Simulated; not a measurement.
**Quasiparticle gap of MoS2 (layers cut from the bulk crystal)**

Wanted: the fundamental gap of MoS2 (layers cut from the bulk crystal) with a many-body correction, and what it costs.

Method: PBEsol, then G0W0 on it, plane waves, PAW.

Most raw output is cut from this account.

## 1. Starting point

The cell holds 6 atoms: 4 S and 2 Mo. Its edges and angles: a = 3.160 Å, b = 3.160 Å, c = 45.700 Å, α = 90.0°, β = 90.0°, γ = 120.0°. It derives from MoS2. Regions: layer 1, 3 atoms (2 S and 1 Mo); layer 2, 3 atoms (2 S and 1 Mo). Vacuum lies along c.

The start is a generated structure, not a measured one. At the settings of the band run the largest force is still 0.10 eV/Å. The default PAW set here is soft_2. Its files were made with PBE. The Coulomb interaction is cut off across the vacuum.

## 2. Relaxation

Gaps follow bond lengths, so the structure is brought to rest first.

This step: DFT, PBEsol-D3(BJ), plane waves, PAW.

The input, input.yaml:

```yaml
crystal:
  lattice:
    - [3.1599999999, 0.0, 0.0]
    - [-1.58, 2.7366402759, 0.0]
    - [0.0, 0.0, 45.7]
  atoms:
    - { symbol: S, position: [0.75000033, 0.24999967, 0.3990027351] }
    - { symbol: Mo, position: [0.08333367, 0.91666633, 0.4326460645] }
    - { symbol: S, position: [0.75000033, 0.24999967, 0.4664239645] }
    - { symbol: S, position: [0.08333367, 0.91666633, 0.5335760355] }
    - { symbol: Mo, position: [0.416667, 0.583333, 0.5672193649] }
    - { symbol: S, position: [0.08333367, 0.91666633, 0.6009972649] }
  periodic: [true, true, false]
kpoints:
  mp_grid: { grid: [9, 9, 1] }
hamiltonian:
  xc: pbesol
  dispersion: d3bj
scf:
  occupations: { method: fermi_dirac, width: 0.02 }
relax:
  f_tol: 0.01
  max_steps: 100
  cell: {}
output:
  write_density: true
  write_potential: true
  elf: true
  volumetric_format: npy
```

Launch:

```console
> dft run input.yaml --threads 3 --pin off --max-ram 92160MiB --backend cuda --events-out ev --progress --plain --runs-dir out --devices 1 --max-vram 13GiB
```

Elapsed: 21 s, on 1 × NVIDIA H100 80GB HBM3 (shared by 6 runs) with 3 threads of AMD EPYC 7R13 (Zen 3), shared host; peak memory 1 GiB.

The steps of the relaxation:

| step | energy less that of the first step (eV) | largest force component (eV/Å) | volume (Å³) |
| --- | --- | --- | --- |
| 1 | 0.0000 | 0.2951 | 395.20 |
| 2 | -0.0423 | 0.4285 | 376.06 |
| 3 | -0.0796 | 0.0256 | 384.31 |
| 4 | -0.0800 | 0.0128 | 384.35 |
| 5 | -0.0801 | 0.0043 | 384.26 |
| 6* | -0.0799 | 0.0044 | 384.26 |

Relaxation steps marked * repeat the geometry before them on a plane-wave basis chosen anew for their cell, so energy and pressure can jump there.

The run keeps the 6 symmetry operations that it works with, so distortions that break them were not tested.

| cell as run | before | after | change |
| --- | --- | --- | --- |
| a (Å) | 3.160 | 3.116 | -1.4 % |
| b (Å) | 3.160 | 3.116 | -1.4 % |

The atoms that moved most (Å, along periodic axes as changes of fractional coordinates times the final cell, across vacuum about the mean position):

| atom | dx | dy | dz | length |
| --- | --- | --- | --- | --- |
| S4 | 0.000 | 0.000 | -0.191 | 0.191 |
| S3 | 0.000 | 0.000 | 0.190 | 0.190 |
| Mo2 | 0.000 | 0.000 | 0.172 | 0.172 |
| Mo5 | 0.000 | 0.000 | -0.170 | 0.170 |
| S6 | 0.000 | 0.000 | -0.149 | 0.149 |
| S1 | 0.000 | 0.000 | 0.147 | 0.147 |

The relaxed structure:

```xyz
6
Lattice="3.1159 0.0000 0.0000 -1.5580 2.6985 0.0000 0.0000 0.0000 45.7000" Properties=species:S:1:pos:R:3
S     1.9475    0.6746   18.3817
Mo   -1.1685    2.4736   19.9443
S     1.9475    0.6746   21.5060
S    -1.1685    2.4736   24.1929
Mo    0.3895    1.5741   25.7523
S    -1.1685    2.4736   27.3166
```

## 3. Bands along the symmetry lines

Levels along a band path, at the cheap level, show where the edges lie and whether the meshes to come will hold them.

This step: DFT, PBEsol, plane waves, PAW.

The cell differs from the one that the last finished run ended in (c 45.700 → 41.100 Å).

The input, input.yaml:

```yaml
crystal:
  lattice:
    - [3.1159354134, 0.0, 0.0]
    - [-1.5579677067, 2.6984792245, 0.0]
    - [0.0, 0.0, 41.1]
  atoms:
    - { symbol: S, position: [0.75, 0.25, 0.3913035807] }
    - { symbol: Mo, position: [0.0833333333, 0.9166666667, 0.4293211698] }
    - { symbol: S, position: [0.75, 0.25, 0.4673199411] }
    - { symbol: S, position: [0.0833333333, 0.9166666667, 0.5326951637] }
    - { symbol: Mo, position: [0.4166666667, 0.5833333333, 0.5706364349] }
    - { symbol: S, position: [0.0833333333, 0.9166666667, 0.6086964193] }
  periodic: [true, true, false]
kpoints:
  mp_grid: { grid: [9, 9, 1] }
  band_path:
    path:
      - [0, 0, 0]
      - [0.5, 0, 0]
      - [0.3333333333333, 0.3333333333333, 0]
      - [0, 0, 0]
    npoints: 10
hamiltonian:
  xc: pbesol
scf:
  occupations: { method: fermi_dirac, width: 0.02 }
  n_extra_bands: 6
output:
  eigenvalues: true
  forces: true
  stress: true
  write_density: true
  write_potential: true
  elf: true
  volumetric_format: npy
```

Elapsed: 12 s, on 1 × NVIDIA H100 80GB HBM3 (shared by 6 runs) with 3 threads; peak memory 1 GiB.

Numbers from this step:

| Quantity | Value |
| --- | --- |
| filled bands | 26 |
| gap | 0.9922 eV |
| valence top at | Γ |
| conduction bottom at | k = (0.167, 0.167, 0.000) |
| least direct gap | 1.770 eV |
| cell height | 41.10 Å |
| thickness between outer atoms | 8.935 Å |
| ionisation potential (top face) | 5.278 eV |
| electron affinity (top face) | 4.286 eV |

The gap is indirect, with the least direct gap 0.78 eV higher.

Electronic bands along the path, in eV, zero at the top of the highest nominally filled band:

| point | band 23 | band 24 | band 25 | band 26 | band 27 | band 28 | band 29 | band 30 |
| --- | --- | --- | --- | --- | --- | --- | --- | --- |
| Γ | -2.11 | -1.97 | -1.10 | 0.00 | 2.11 | 2.11 | 2.25 | 2.25 |
| halfway | -2.36 | -1.85 | -1.62 | -1.42 | 1.28 | 1.64 | 1.78 | 1.88 |
| M | -1.70 | -1.50 | -1.47 | -1.34 | 1.70 | 1.82 | 2.14 | 2.35 |
| halfway | -2.77 | -2.56 | -1.10 | -0.95 | 1.57 | 1.67 | 2.41 | 2.61 |
| K | -3.07 | -2.81 | -0.79 | -0.66 | 1.11 | 1.22 | 2.16 | 2.22 |
| halfway | -1.90 | -1.67 | -1.59 | -1.50 | 0.99 | 1.44 | 1.85 | 1.88 |
| Γ | -2.11 | -1.97 | -1.10 | 0.00 | 2.11 | 2.11 | 2.25 | 2.25 |

Valence density in the ca plane at fractional y = 0.917, with atoms of Mo and S within 0.2 Å of it. It is the smooth field of the valence electrons, not physical close to the nuclei.

Ten steps, logarithmic in the rise over the least value, from '0' (0.0 e/Å³) to '9' (6.4 e/Å³), each cell a mean:
```
00000000000000000112345898643321235666543345
00000000000000000123444555444432123455444444
00000000000000001234444333445442112233345543
00000000000000001234544333445442111233355543
00000000000000000123444455444432123444444444
00000000000000000122345788643321135566543445
00000000000000000012246999853211246646543356
00000000000000000012247999853211246545543356
```
Columns run along c (16.0 Å, from fractional 0.22 to 0.60 of the cell), rows up along a (3.1 Å). Atoms in or near the plane, at fractional coordinates: Mo at (0.43, 0.08), S at (0.53, 0.08).

ELF in the ca plane at fractional y = 0.917, with atoms of Mo and S within 0.2 Å of it. It is the smooth field of the valence electrons, not physical close to the nuclei.

Ten even steps from '0' (0.00) to '9' (0.92), each cell a mean:
```
00000000000000000123433677424320179878842368
00000000000000002456763233257652036887522236
00000000000000024678875322478875101233123312
00000000000000024788876323578885101222124312
00000000000000002467763232257763026777422236
00000000000000000123432576424420179888742268
00000000000000000001225767722100399614752377
00000000000000000001225756732100399514752376
```
Columns run along c (16.0 Å, from fractional 0.22 to 0.60 of the cell), rows up along a (3.1 Å). Atoms in or near the plane, at fractional coordinates: Mo at (0.43, 0.08), S at (0.53, 0.08).

## 4. G0W0 on the 9×9×1 mesh

G0W0 replaces the xc potential by the self-energy, built once from these orbitals. Only a window of levels is corrected, while the sums run over the empty bands that the input names.

This step: G0W0 on PBEsol, plane waves, PAW.

input.yaml, the sections that differ from step 3:

```yaml
kpoints:
  mp_grid: { grid: [9, 9, 1] }
scf:
  occupations: { method: fixed }
  convergence: { dr2_threshold: 1.0e-10 }
gw:
  n_empty_bands: 459
  ecut_chi: 70.0
  qp_bands: [v2, c2]
  qp_kpoints: band_edges
  screening: { model: contour_deformation }
# crystal, hamiltonian: as in step 3
# output: removed
```

The job ended after 2.3 min (1 × NVIDIA H100 80GB HBM3 (shared by 6 runs) with 3 threads; peak memory 2.3 GiB).

Numbers from this step:

| Item | Value |
| --- | --- |
| bands summed | 485 |
| plane waves in the screening matrix | 453 |
| q-points in the mesh | 81 |
| G0W0 gap on the mesh | 1.634 eV |
| k of the valence top | 0, 0, 0 |
| k of the conduction bottom | 0.1111, 0.2222, 0 |
| starting gap on the mesh | 1.063 eV |
| Z at the valence top | 0.7409 |
| Z at the conduction bottom | 0.7419 |
| least direct G0W0 gap on the computed points | 2.380 eV |

The gap on the mesh goes from 1.06 eV to 1.63 eV, a correction of +0.57 eV. Between the two edge states, bare exchange in place of the xc potential would open the gap by 5.00 eV, and correlation takes back 4.43 eV. The start differs from the 0.99 eV found before because this mesh misses an edge.

Limits: finite bands, cutoff and mesh; coarse mesh for a sheet; no spin-orbit coupling. v1 is the top filled band, c1 the lowest empty one. Levels before and after the correction, in eV, zero at the valence-band top of each column:

|  | conduction bottom | valence top |
| --- | --- | --- |
| Kohn-Sham | 1.06 | 0.00 |
| G0W0 | 1.63 | 0.00 |

|  | level | occupation | energy (eV) |
| --- | --- | --- | --- |
| Kohn-Sham | Γ v2 | 2 | -1.097 |
| Kohn-Sham | Γ v1 | 2 | 0.000 |
| Kohn-Sham | Γ c1-c2 | 0 | 2.111 |
| Kohn-Sham | (0.111 0.222 0) v2 | 2 | -1.635 |
| Kohn-Sham | (0.111 0.222 0) v1 | 2 | -1.527 |
| Kohn-Sham | (0.111 0.222 0) c1 | 0 | 1.063 |
| Kohn-Sham | (0.111 0.222 0) c2 | 0 | 1.481 |
| G0W0 | Γ v2 | 2 | -1.156 |
| G0W0 | Γ v1 | 2 | 0.000 |
| G0W0 | Γ c1-c2 | 0 | 2.731 |
| G0W0 | (0.111 0.222 0) v2 | 2 | -1.669 |
| G0W0 | (0.111 0.222 0) v1 | 2 | -1.525 |
| G0W0 | (0.111 0.222 0) c1 | 0 | 1.634 |
| G0W0 | (0.111 0.222 0) c2 | 0 | 2.102 |

How the two edges are built up, in eV (the quasiparticle level is the starting level plus Σx plus Σc less Vxc):

| run | edge | start | Σx | Σc | Vxc | Z | QP |
| --- | --- | --- | --- | --- | --- | --- | --- |
| G0W0 | valence top | -5.22 | -19.38 | 0.77 | -18.74 | 0.74 | -5.10 |
| G0W0 | conduction bottom | -4.16 | -13.70 | -3.66 | -18.06 | 0.74 | -3.46 |

The mesh misses an edge: the PBEsol gap is 1.06 eV on it and 0.99 eV over path and its own mesh together. Taking the shift of +0.57 eV as rigid gives 1.56 eV for the zone.

## 5. Spin-orbit coupling

Spin-orbit coupling can split or shift the edges; a non-collinear run measures by how much.

This step: DFT, PBEsol with spin-orbit coupling, plane waves, PAW.

input.yaml, the sections that differ from step 4:

```yaml
kpoints:
  mp_grid: { grid: [9, 9, 1] }
  band_path:
    path:
      - [0.0, 0.0, 0.0]
      - [0.5, 0.0, 0.0]
      - [0.3333333333, 0.3333333333, 0.0]
      - [0.1666666667, 0.1666666667, 0.0]
    npoints: 1
scf:
  occupations: { method: fermi_dirac, width: 0.02 }
  n_extra_bands: 12
magnetization:
  noncollinear: true
  spin_orbit: true
output:
  eigenvalues: true
  forces: true
  stress: true
# crystal, hamiltonian: as in step 4
# gw: removed
```

Wall time 11 s (1 × NVIDIA H100 80GB HBM3 (shared by 6 runs) with 3 threads); peak memory 1.1 GiB.

Numbers from this step:

```
gap                             : 0.9674 eV
valence top at                  : Γ
conduction bottom at            : k = (0.167, 0.167, 0.000)
least direct gap                : 1.693 eV
cell height                     : 41.10 Å
thickness between outer atoms   : 8.935 Å
ionisation potential (top face) : 5.275 eV
electron affinity (top face)    : 4.307 eV
```

The gap stands −0.02 eV against PBEsol.

With spin-orbit coupling the PBEsol gap goes from 0.992 eV to 0.967 eV, a change of −0.025 eV, read at the same corners and edge points and on the mesh. Added to the G0W0 gap, 1.563 eV (1.634 eV on the mesh, less 0.071 eV for edges off it), it gives 1.538 eV.

## 6. Outcome

| Item | Value |
| --- | --- |
| PBEsol gap | 0.99 eV, indirect |
| G0W0 gap on the mesh | 1.63 eV, from k = Γ to k = (0.111, 0.222, 0.000) |
| G0W0 gap over the zone (rigid shift) | 1.56 eV |
| with the spin-orbit change | 1.54 eV |
| GW settings | 9×9×1 mesh, 459 empty bands, screening to 70 eV |
| known limits | not at the basis limit; coarse mesh for a sheet |

What this shows: The correction moves the gap on the mesh from 1.06 eV to 1.63 eV (+0.57 eV): the valence edge shifts by +0.12 eV and the conduction edge by +0.69 eV on the run's own scale; in a sheet such absolute shifts are far from their band limit. Z is 0.74 and 0.74 at the edges, as usual for well-defined quasiparticles. The GW step took 2.3 min, about 11 times the 12 s of the PBEsol step. The run is at finite bands, cutoff and mesh; with a second rung (209 bands and 38 eV gave 1.58 eV, 485 bands and 70 eV 1.63 eV), a line in one over the bands estimates the limit at 1.67 eV on this mesh. The mesh in the plane is coarse for a sheet; gap and any exciton binding can still move on denser ones.

[Paths, hosts, dates, memory and timing lines, banners, echoed tables and standing remarks are left out of the program output.]

[Logs are printed without paths, hosts, clocks, repeated set-up lines and the standing remarks that a program may print on its own settings, such as how far it seeks lower states.]

[Runs of the session that timed out or met a known fault of the program may be left out.]

[Cells called generated may have been cut or substituted from an entry of the Crystallography Open Database or the Materials Project.]

[Hosts, paths, dates, database ids (printed as entryN), source tags and the programs' standing remarks are cut or masked in the printed files.]
